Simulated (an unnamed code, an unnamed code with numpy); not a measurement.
# Carriers in Th2TeN2

Wanted: the gap, valleys, effective masses and constant-relaxation-time transport of Th2TeN2.

Calculated with the unnamed code; DFT PBEsol, scalar-relativistic, plane waves, PAW.

### 1. Set-up

It takes space group I4/mmm (No. 139, tetragonal). The conventional cell has a = 4.094 Å, b = 4.094 Å, c = 13.014 Å, α = 90.00°, β = 90.00°, γ = 90.00°. Th has 4 N at 2.38 Å and 5 Te at 3.54 to 4.48 Å and 9 Th at 3.79 to 4.09 Å nearest. Nearest to Te lie 10 Th at 3.54 to 4.48 Å. N has 4 Th at 2.38 Å nearest. Farther neighbours and most contacts between anions are not listed.

Coordinates:

```cif
data_structure
_symmetry_space_group_name_H-M 'P 1'
_symmetry_Int_Tables_number 1
_cell_length_a 7.1219
_cell_length_b 7.1219
_cell_length_c 7.1219
_cell_angle_alpha 146.593
_cell_angle_beta 146.593
_cell_angle_gamma 47.967
_cell_volume 109.06
loop_
_atom_site_label
_atom_site_type_symbol
_atom_site_fract_x
_atom_site_fract_y
_atom_site_fract_z
_atom_site_occupancy
Th1 Th 0.34400 0.34400 0.00000 1
Th2 Th 0.65600 0.65600 0.00000 1
Te3 Te 0.00000 0.00000 0.00000 1
N4 N 0.25000 0.75000 0.50000 1
N5 N 0.75000 0.25000 0.50000 1
```

### 2. A first look on a coarse mesh

A coarse mesh with broad smearing shows cheaply whether there is a gap and how far the cell is from rest. The later settings follow from it.

Contents of input.yaml:

```yaml
crystal:
  lattice:
    - [-2.04695, 2.04695, 6.507]
    - [2.04695, -2.04695, 6.507]
    - [2.04695, 2.04695, -6.507]
  atoms:
    - { symbol: Th, position: [0.344, 0.344, 0.0] }
    - { symbol: Th, position: [0.656, 0.656, 0.0] }
    - { symbol: Te, position: [0.0, 0.0, 0.0] }
    - { symbol: "N", position: [0.25, 0.75, 0.5] }
    - { symbol: "N", position: [0.75, 0.25, 0.5] }
kpoints:
  mp_grid: { grid: [6, 6, 6] }
hamiltonian:
  xc: pbesol
scf:
  occupations: { method: gaussian, width: 0.05 }
output:
  forces: true
  stress: true
  eigenvalues: true
```

Run with:

```console
$ dft run input.yaml --threads 4 --pin off --max-ram 16384MiB --backend cpu --events-out ev --progress --plain --runs-dir out
```

Planned after this: run at the given cell; bands over the whole zone; locating the extrema; search between mesh points; curvature at the band edges; boltzmann transport at constant relaxation time.

Q: Predict the gap.

Th2TeN2 has a direct gap of 1.57 eV at this level, from Γ to Γ, with conductivity masses of 0.49 mₑ (from the curvature) for electrons and 0.56 mₑ (thermal average) for holes. The thermal electron mass at 300 K is 0.70 mₑ, far from the curvature value, so the band is not a simple parabola over kT or further valleys take part. The conduction valley is anisotropic: its heaviest mass is 1.8 times its lightest. A second conduction valley lies only 0.097 eV higher and fills at high doping or temperature.

| Quantity | Value |
| --- | --- |
| gap | 1.570 eV, direct |
| valence-band maximum | Γ |
| conduction-band minimum | Γ |
| electron masses (mₑ) | 0.416, 0.416, 0.736 |
| hole masses along [100], from the top branch down (mₑ) | 4.72, 0.13 |
| hole masses along [001], from the top branch down (mₑ) | 1.01, 1.01 |
| Seebeck coefficient at 300 K, n-type 1e19 cm⁻³ (x, y, z) | -333, -333, -269 µV/K |
| Seebeck coefficient at 300 K, p-type 1e19 cm⁻³ (x, y, z) | 365, 365, 352 µV/K |

The valence top is 2-fold degenerate, so holes have several branches whose masses depend on direction. At 1e20 cm⁻³ and 300 K the power factor over τ is about equal for electrons and holes. Between 1e17 and 1e18 cm⁻³ the Seebeck coefficient of holes falls by 198 µV/K, the (k/e) ln 10 = 198 µV/K a decade of a non-degenerate gas. At 300 K and 1e18 cm⁻³ the electrons give a Lorenz number of 3.26e-8 V²/K², against 1.86e-8 for one parabolic band: non-parabolic or further bands raise it, and so does an edge that the interpolation resolves poorly, so the value is rough. Semilocal functionals usually give gaps that are too small, and light masses that are too light along with them. Spin–orbit coupling is left out, which can shift and split bands of the heavier elements. The cell is held at the given size, where this functional leaves a pressure of -2.1 GPa; gaps, masses and elastic constants belong to that cell. Heavy hole masses rest on level differences of a few meV, which the changing plane-wave count disturbs at this cutoff; they can be off by a quarter.

Wall times in the study that this comes from, which may hold more runs than are used here (unnamed code, PBEsol, Th2TeN2, 5 atoms, cutoff 420 eV), all on 4 threads of Arm Neoverse V2, shared host:

| run | k-mesh | dense mesh | runs | wall time |
| --- | --- | --- | --- | --- |
| SCF | 6×6×6 | – | 1 | 2.1 s |
| relaxation of atoms | 10×10×10 | – | 1 | 27 s |
| SCF, dense-mesh levels and bands, from a saved state | 10×10×10 | 12×12×12 | 1 | 10 s |
| SCF and states at listed k-points, from a saved state | 10×10×10 | – | 3 | 4.5 to 10 s each |

[Launcher and loader lines and one remark on files are left out of these logs.]

[Logs are printed without paths, hosts, clocks, repeated set-up lines and the standing remarks that a program may print on its own settings, such as how far it seeks lower states.]

[Hosts, paths, dates, database ids (printed as entryN), source tags and the programs' standing remarks are cut or masked in the printed files.]
